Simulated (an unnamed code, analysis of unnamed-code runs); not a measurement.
**Preparing ScOF (P2_1/c) as a host crystal**

Aim: the runs on the perfect crystal ScOF (P2_1/c) that a defect calculation needs first.

Program: the unnamed code. Level of theory: plane-wave PAW DFT, PBEsol; relaxation of the host's cell and atoms, in the first sound run; inputs show where later runs differ. Results are calculated unless marked as measured.

### Step 1. The starting structure

Symmetry: P2_1/c, No. 14, monoclinic system. Conventional cell: a = 5.184 Å, b = 5.156 Å, c = 5.250 Å, α = 90.00°, β = 99.86°, γ = 90.00°. Nearest to Sc lie 4 O at 2.07 to 2.14 Å and 3 F at 2.14 to 2.28 Å. Nearest to O lie 4 Sc at 2.07 to 2.14 Å. Nearest to F lie 3 Sc at 2.14 to 2.28 Å. Farther neighbours and most contacts between anions are not listed.

### Step 2. Host cell relaxation

Cell and atoms are relaxed together, until forces and stress fall under their thresholds.

cell/input.yaml

```yaml
crystal:
  lattice:
    - [5.1842765, 0.0, 0.0]
    - [0.0, 5.1559509, 0.0]
    - [-0.898973, 0.0, 5.1720209]
  atoms:
    - { symbol: Sc, position: [0.69218549, 0.47249164, 0.28775489] }
    - { symbol: Sc, position: [0.30781451, 0.97249164, 0.21224511] }
    - { symbol: Sc, position: [0.30781451, 0.52750836, 0.71224511] }
    - { symbol: Sc, position: [0.69218549, 0.02750836, 0.78775489] }
    - { symbol: O, position: [0.54410088, 0.74629338, 0.0121575] }
    - { symbol: O, position: [0.45589912, 0.24629338, 0.4878425] }
    - { symbol: O, position: [0.45589912, 0.25370662, 0.9878425] }
    - { symbol: O, position: [0.54410088, 0.75370662, 0.5121575] }
    - { symbol: F, position: [0.94311019, 0.32531447, 0.65783167] }
    - { symbol: F, position: [0.05688981, 0.82531447, 0.84216833] }
    - { symbol: F, position: [0.05688981, 0.67468553, 0.34216833] }
    - { symbol: F, position: [0.94311019, 0.17468553, 0.15783167] }
basis:
  ecutwfc: 420
  xc_grid: 2
hamiltonian:
  xc: pbesol
kpoints:
  mp_grid: { grid: [6, 6, 6] }
scf:
  occupations: { method: fixed }
  max_iter: 100
relax:
  f_tol: 0.005
  max_steps: 60
  cell: {}
output:
  forces: true
  stress: true
checkpoint:
  write: "../cell.run"
  compress: false
  write_wavefunctions: false
  write_every: 100000
```

Command:

```
dft run input.yaml --threads 4 --pin off --max-ram 7536MiB --backend cpu --events-out ev --progress --plain --runs-dir out
```

Numbers of over 12 decimals in the logs are rounded to 6 here.

Output:

```text
[... repeated set-up lines and file paths are left out, and long positions are rounded to six places ...]
Engine: dft, aarch64-unknown-linux-gnu
Pseudopotentials: kind: paw
Pseudopotential: Sc, paw, valence charge 11, recommended cutoff 420 eV (normal), Sc.paw
Pseudopotential: O, paw, valence charge 6, recommended cutoff 420 eV (normal), O.paw
Pseudopotential: F, paw, valence charge 7, recommended cutoff 420 eV (normal), F.paw
Functional definition: PBEsol
  exchange = pbesol_x
  correlation = pbesol_c
Crystal: 12 atoms, lattice volume = 138.247 Å³
Basis set: ecut = 420 eV, 2709 PW (Γ), exchange–correlation on 72×72×72 points (8 copies of the dense FFT grid, shifted against one another)
Bands: 60, of which v1, the nominal top of the filled ones, is band 48 counted from 1 (47 counted from 0)
Symmetry: 4 space group operations
Space group: P21/c (ITA 14), of the structure as read, at distance tolerance 5.2e-5 Å
k-points: 80 of 216
Non-local potential: Sc, projectors of the file, l = 0: 3, l = 1: 2, l = 2: 3, l = 3: 1
Non-local potential: O, projectors of the file, l = 0: 2, l = 1: 2, l = 2: 1
Non-local potential: F, projectors of the file, l = 0: 2, l = 1: 2, l = 2: 1
PAW form: soft (Blöchl's): semilocal exchange-correlation on the pseudo side does not see the compensation charge
PAW frozen core: Sc, regenerated for the run's functional, and the local potential with it (the file was generated under x = pbe(κ = 0.804, μ = 0.219515), c = pbe(β = 0.066725))
PAW frozen core: O, regenerated for the run's functional, and the local potential with it (the file was generated under x = pbe(κ = 0.804, μ = 0.219515), c = pbe(β = 0.066725))
PAW frozen core: F, regenerated for the run's functional, and the local potential with it (the file was generated under x = pbe(κ = 0.804, μ = 0.219515), c = pbe(β = 0.066725))
PAW one-centre angular grid: Sc, 590 points (default); XC on 64 Gauss nodes
PAW one-centre angular grid: O, 110 points (default); XC on 64 Gauss nodes
PAW one-centre angular grid: F, 110 points (default); XC on 64 Gauss nodes
Initial density: superposition of atomic densities (neutral atoms: chi_scale 0, normalization atom), corrected by the library's trained network
Initial wavefunctions: pseudopotential atomic-orbital guess
Functional: x = pbesol(κ = 0.804, μ = 0.123457), c = pbesol(β = 0.046)
SCF iter   1: F=—  HF=-13915.106422 eV  |F-HF|=—  |Δ(HF+E_count)|=         —  Δρ=1.69e-2  dr2=2.99e-1  ethr=1.77e-3  ⟨swp⟩=3.1  Hψ=15735  notcnv=0  defer=542
preconditioner: auto → Resta (q_TF=auto, 2.567 Å⁻¹)  ε∞=3.9  [insulator: Δε(μ)=4.293 eV  Ē_g=17.386 eV  n_scr=36 (ndim 8)  ℏωp=29.6 eV  f_vac=0.065  ε∞_Penn≈3.9]
SCF iter   2: F=—  HF=-13915.037169 eV  |F-HF|=—  |Δ(HF+E_count)|=   6.93e-2  Δρ=5.08e-3  dr2=2.41e-2  ethr=3.12e-4  ⟨swp⟩=2.0  Hψ=7854  notcnv=0  defer=790
SCF iter   3: F=—  HF=-13915.032289 eV  |F-HF|=—  |Δ(HF+E_count)|=   4.88e-3  Δρ=1.60e-3  dr2=2.78e-3  ethr=2.51e-5  ⟨swp⟩=2.1  Hψ=6709  notcnv=0  defer=560
automatic band count: iteration 3 solves 57 bands in place of 60: the levels show a gap, and the empty bands left out lie too high to hold charge; the band table lists the bands solved (type scf.n_extra_bands for more)
SCF iter   4: F=—  HF=-13915.032340 eV  |F-HF|=—  |Δ(HF+E_count)|=   5.08e-5  Δρ=7.08e-4  dr2=4.62e-4  ethr=2.89e-6  ⟨swp⟩=2.0  Hψ=7983  notcnv=0  defer=560
SCF iter   5: F=—  HF=-13915.032340 eV  |F-HF|=—  |Δ(HF+E_count)|=   6.74e-8  Δρ=1.99e-4  dr2=5.91e-5  ethr=4.81e-7  ⟨swp⟩=2.0  Hψ=6740  notcnv=0  defer=280
SCF iter   6: F=—  HF=-13915.032309 eV  |F-HF|=—  |Δ(HF+E_count)|=   3.00e-5  Δρ=3.91e-5  dr2=2.92e-6  ethr=6.16e-8  ⟨swp⟩=2.0  Hψ=6281  notcnv=0  defer=261
SCF iter   7: F=—  HF=-13915.032312 eV  |F-HF|=—  |Δ(HF+E_count)|=   2.70e-6  Δρ=1.08e-5  dr2=1.72e-7  ethr=3.04e-9  ⟨swp⟩=2.0  Hψ=7634  notcnv=0  defer=261
SCF iter   8: F=-13915.032312 eV  HF=-13915.032312 eV  |F-HF|=1.87e-8  |Δ(HF+E_count)|=   9.44e-8  Δρ=3.24e-6  dr2=1.71e-8  ethr=1.04e-10  ⟨swp⟩=4.0  Hψ=14458  notcnv=0
SCF 1 converged in 8 iterations: F = -13915.032312 eV  dr2 = 1.71e-8
  greatest PAW one-centre occupation: 0.998 electrons in one spin orbital (limit 2), on the Sc atom at site 3 (counted from 0), in its partial waves of l = 0
relax step   1: F+E_penalty+E_count = -13915.03231228 eV  Δ(F+E_penalty+E_count) = +0.000e0 eV  max|allowed force component| = 1.305e-1 eV/Å  Δτ_max = 0.0000 Å  P = -3.172 GPa  Ω = 138.247 Å³  (8 SCF iters, dr2 threshold 1.00e-7 eV, accepted)
[... the SCF cycles and remarks between the steps are left out from here to the last step ...]
relax step   2: F+E_penalty+E_count = -13915.06724381 eV  Δ(F+E_penalty+E_count) = -3.493e-2 eV  max|allowed force component| = 2.509e-2 eV/Å  Δτ_max = 0.0025 Å  P = -0.604 GPa  Ω = 136.190 Å³  energy of the carried Pulay correction = +9.492e-3 eV  (7 SCF iters, dr2 threshold 1.20e-6 eV, accepted)
relax step   3: F+E_penalty+E_count = -13915.07063301 eV  Δ(F+E_penalty+E_count) = -3.389e-3 eV  max|allowed force component| = 9.608e-3 eV/Å  Δτ_max = 0.0021 Å  P = +0.033 GPa  Ω = 135.689 Å³  energy of the carried Pulay correction = +1.182e-2 eV  (6 SCF iters, dr2 threshold 1.20e-6 eV, accepted)
relax step   4: F+E_penalty+E_count = -13915.07068080 eV  Δ(F+E_penalty+E_count) = -4.779e-5 eV  max|allowed force component| = 5.082e-3 eV/Å  Δτ_max = 0.0016 Å  P = +0.044 GPa  Ω = 135.694 Å³  energy of the carried Pulay correction = +1.180e-2 eV  (5 SCF iters, dr2 threshold 3.12e-8 eV, accepted)
relax step   5: F+E_penalty+E_count = -13915.07059824 eV  Δ(F+E_penalty+E_count) = +8.256e-5 eV  max|allowed force component| = 2.618e-3 eV/Å  Δτ_max = 0.0045 Å  P = +0.000 GPa  Ω = 135.729 Å³  energy of the carried Pulay correction = +1.164e-2 eV  (5 SCF iters, dr2 threshold 3.92e-8 eV, accepted)
relax step   6: F+E_penalty+E_count = -13915.06024539 eV  Δ(F+E_penalty+E_count) = +1.035e-2 eV  max|allowed force component| = 2.619e-3 eV/Å  Δτ_max = 0.0000 Å  P = -0.153 GPa  Ω = 135.729 Å³  stress off target by 1.66e-1 GPa  SCF on the basis re-selected at this cell (its energy is not comparable with the rows above)  (6 SCF iters)
relax step   7: F+E_penalty+E_count = -13915.06091221 eV  Δ(F+E_penalty+E_count) = -6.668e-4 eV  max|allowed force component| = 2.580e-3 eV/Å  Δτ_max = 0.0021 Å  P = -0.003 GPa  Ω = 135.599 Å³  energy of the carried Pulay correction = +5.983e-4 eV  (6 SCF iters, dr2 threshold 6.89e-8 eV, accepted)
iter 1 solved again at ethr=1.15e-9 eV; its pass at ethr=3.10e-3 eV (dr2=1.10e-6 eV) is discarded
SCF iter   1: F=—  HF=-13915.060381 eV  |F-HF|=—  |Δ(HF+E_count)|=         —  Δρ=1.23e-5  dr2=3.78e-8  ethr=1.15e-9  ⟨swp⟩=4.0  Hψ=30900  notcnv=0  defer=800
SCF iter   2: F=—  HF=-13915.060292 eV  |F-HF|=—  |Δ(HF+E_count)|=   8.83e-5  Δρ=5.48e-6  dr2=1.31e-8  ethr=3.93e-11  ⟨swp⟩=2.0  Hψ=8152  notcnv=0  defer=800
SCF iter   3: F=—  HF=-13915.060292 eV  |F-HF|=—  |Δ(HF+E_count)|=   7.17e-9  Δρ=2.62e-6  dr2=3.08e-9  ethr=1.36e-11  ⟨swp⟩=2.0  Hψ=6041  notcnv=0  defer=800
SCF iter   4: F=—  HF=-13915.060292 eV  |F-HF|=—  |Δ(HF+E_count)|=   3.33e-9  Δρ=7.42e-7  dr2=7.04e-10  ethr=3.20e-12  ⟨swp⟩=2.0  Hψ=6552  notcnv=0  defer=800
SCF iter   5: F=—  HF=-13915.060292 eV  |F-HF|=—  |Δ(HF+E_count)|=  1.69e-10  Δρ=3.16e-7  dr2=1.48e-10  ethr=1.00e-12  ⟨swp⟩=2.0  Hψ=6232  notcnv=0  defer=800
SCF iter   6: F=-13915.060292 eV  HF=-13915.060292 eV  |F-HF|=9.09e-12  |Δ(HF+E_count)|=  1.33e-10  Δρ=1.21e-7  dr2=1.46e-11  ethr=1.00e-12  ⟨swp⟩=4.0  Hψ=14289  notcnv=0
SCF 8 converged in 6 iterations: F = -13915.060292 eV  dr2 = 1.46e-11
relax step   8: F+E_penalty+E_count = -13915.06029226 eV  Δ(F+E_penalty+E_count) = +6.200e-4 eV  max|allowed force component| = 2.542e-3 eV/Å  Δτ_max = 0.0000 Å  P = -0.008 GPa  Ω = 135.599 Å³  stress off target by 1.66e-2 GPa  SCF on the basis re-selected at this cell (its energy is not comparable with the rows above)  (6 SCF iters)
basis re-selected at this cell: Δ(F+E_penalty+E_count) = +6.200e-4 eV, ΔP = -0.005 GPa vs the last step (what re-selecting the basis moved, of the pressure what is left beyond the Pulay correction that the steps carried, after the strain that the cell walked [...]
SCF converged after 6 iterations
Free energy (F): -13915.060292 eV
Harris-Foulkes:  -13915.060292 eV  (|F-HF|=9.09e-12)
Internal energy: -13915.060292 eV  (E = F + TS)
E sigma→0 (E₀):  -13915.060292 eV
Fermi energy:    7.425193 eV
--- Per-component energies (eV) ---
  E_band       = -705.689615
  E_kinetic    = 2583.804858
  E_local      = -6529.967574  (includes V_loc(G=0)·N_el)
  E_nonlocal   = 804.998411
  E_hartree    = 2301.968753
  E_xc         = -1029.556290
  E_vxc        = -1307.573948  (∫ρ·V_xc dr)
  E_paw        = -5106.822291  (= ΣΔE_a)
  E_vpaw       = -860.906909  (= ΣTr[D̂ρ^β])
  E_aug_tail   = 0.018126  (compensation charges beyond the density's cutoff)
  E_ewald      = -6940.331307
  E_core_change = 0.827022  (= ΣΔE_core)
  E_smearing   = -0.000000  (= −TS)
  E_closure    = 0.000000  (closes the sum)
  Σ components = -13915.060292   (vs F -13915.060292, Δ=0.00e0)
--- Forces (eV/Å), atoms counted from 1 ---
  atom   1  Sc    -0.00254235     0.00053061    -0.00029773
  atom   2  Sc     0.00254235     0.00053061     0.00029773
  atom   3  Sc     0.00254235    -0.00053061     0.00029773
  atom   4  Sc    -0.00254235    -0.00053061    -0.00029773
  atom   5  O      0.00002106    -0.00082452    -0.00035836
  atom   6  O     -0.00002106    -0.00082452     0.00035836
  atom   7  O     -0.00002106     0.00082452     0.00035836
  atom   8  O      0.00002106     0.00082452    -0.00035836
  atom   9  F      0.00103022     0.00001094     0.00041285
  atom  10  F     -0.00103022     0.00001094    -0.00041285
  atom  11  F     -0.00103022    -0.00001094    -0.00041285
  atom  12  F      0.00103022    -0.00001094     0.00041285
  max |Σ_I F_I| component: 2.17e-19 eV/Å
--- Stress (GPa, compression-positive) ---
       -0.007042       0.000000       0.008294
        0.000000      -0.006986       0.000000
        0.008294       0.000000      -0.009436
  P = ⅓ Tr σ = -0.0078 GPa (-0.078 kbar)
--- Relaxed structure (6 steps of the walk, 6 accepted, 2 SCFs on fresh bases) ---
  F+E_penalty+E_count = -13915.06029226 eV   max|allowed force component| = 2.542e-3 eV/Å   (the final SCF, on the basis selected at the relaxed cell)
  cell:  # Å, volume = 135.5995 Å³
    - [5.153763, 0.0, -0.00558087]
    - [0.0, 5.124490, 0.0]
    - [-0.899250, 0.0, 5.135294]
  atoms:
    - { symbol: Sc, position: [0.691729, 0.472021, 0.288035] }
    - { symbol: Sc, position: [0.308271, 0.972021, 0.211965] }
    - { symbol: Sc, position: [0.308271, 0.527979, 0.711965] }
    - { symbol: Sc, position: [0.691729, 0.027979, 0.788035] }
    - { symbol: O, position: [0.543701, 0.746207, 0.011944] }
    - { symbol: O, position: [0.456299, 0.246207, 0.488056] }
    - { symbol: O, position: [0.456299, 0.253793, 0.988056] }
    - { symbol: O, position: [0.543701, 0.753793, 0.511944] }
    - { symbol: F, position: [0.942733, 0.327262, 0.659060] }
    - { symbol: F, position: [0.057267, 0.827262, 0.840940] }
    - { symbol: F, position: [0.057267, 0.672738, 0.340940] }
    - { symbol: F, position: [0.942733, 0.172738, 0.159060] }
```

It took 70 s on 4 threads of Arm Neoverse V1, shared host; peak memory 0.83 GiB.

Step by step:

| step | energy less that of the first step (eV) | largest force component (eV/Å) | pressure (GPa) | volume (Å³) |
| --- | --- | --- | --- | --- |
| 1 | 0.0000 | 0.1305 | -3.17 | 138.25 |
| 2 | -0.0349 | 0.0251 | -0.60 | 136.19 |
| 3 | -0.0383 | 0.0096 | 0.03 | 135.69 |
| 4 | -0.0384 | 0.0051 | 0.04 | 135.69 |
| 5 | -0.0383 | 0.0026 | 0.00 | 135.73 |
| 6 | -0.0279 | 0.0026 | -0.15 | 135.73 |
| 7 | -0.0286 | 0.0026 | 0.00 | 135.60 |
| 8* | -0.0280 | 0.0025 | -0.01 | 135.60 |

Relaxation steps marked * repeat the geometry before them on a plane-wave basis chosen anew for their cell, so energy and pressure can jump there. The log counts 2 steps on a newly chosen plane-wave basis, not all of them marked here; energy and pressure can jump at such steps.

The run keeps the 4 symmetry operations that it works with, so distortions that break them were not tested.

```
     cell as run  before  after  change
           a (Å)   5.184  5.154  -0.6 %
           b (Å)   5.156  5.124  -0.6 %
           c (Å)   5.250  5.213  -0.7 %
           β (°)   99.86  99.99  +0.1 %
volume (Å³/atom)   11.52  11.30  -1.9 %
```

The atoms that moved most (Å, as changes of fractional coordinates times the final cell):

| atom | dx | dy | dz | length |
| --- | --- | --- | --- | --- |
| F9 | -0.003 | 0.010 | 0.006 | 0.012 |
| F11 | 0.003 | -0.010 | -0.006 | 0.012 |
| F12 | -0.003 | -0.010 | 0.006 | 0.012 |
| F10 | 0.003 | 0.010 | -0.006 | 0.012 |

Numbers from this step:

```
pressure : -0.007821 GPa
```

The relaxation ends with a largest force component of 0.0025 eV/Å and a pressure of -0.01 GPa.

(Part 1 of 3 ends here.)

[Logs are printed without paths, hosts, clocks, repeated set-up lines and the standing remarks that a program may print on its own settings, such as how far it seeks lower states.]

[Hosts, paths, dates, database ids (printed as entryN), source tags and the programs' standing remarks are cut or masked in the printed files.]

[Runs of the host that timed out are not shown.]

[For some hosts the program warned that the k-mesh of the response run may be too coarse for force constants and the static dielectric constant; such warnings are not always shown.]
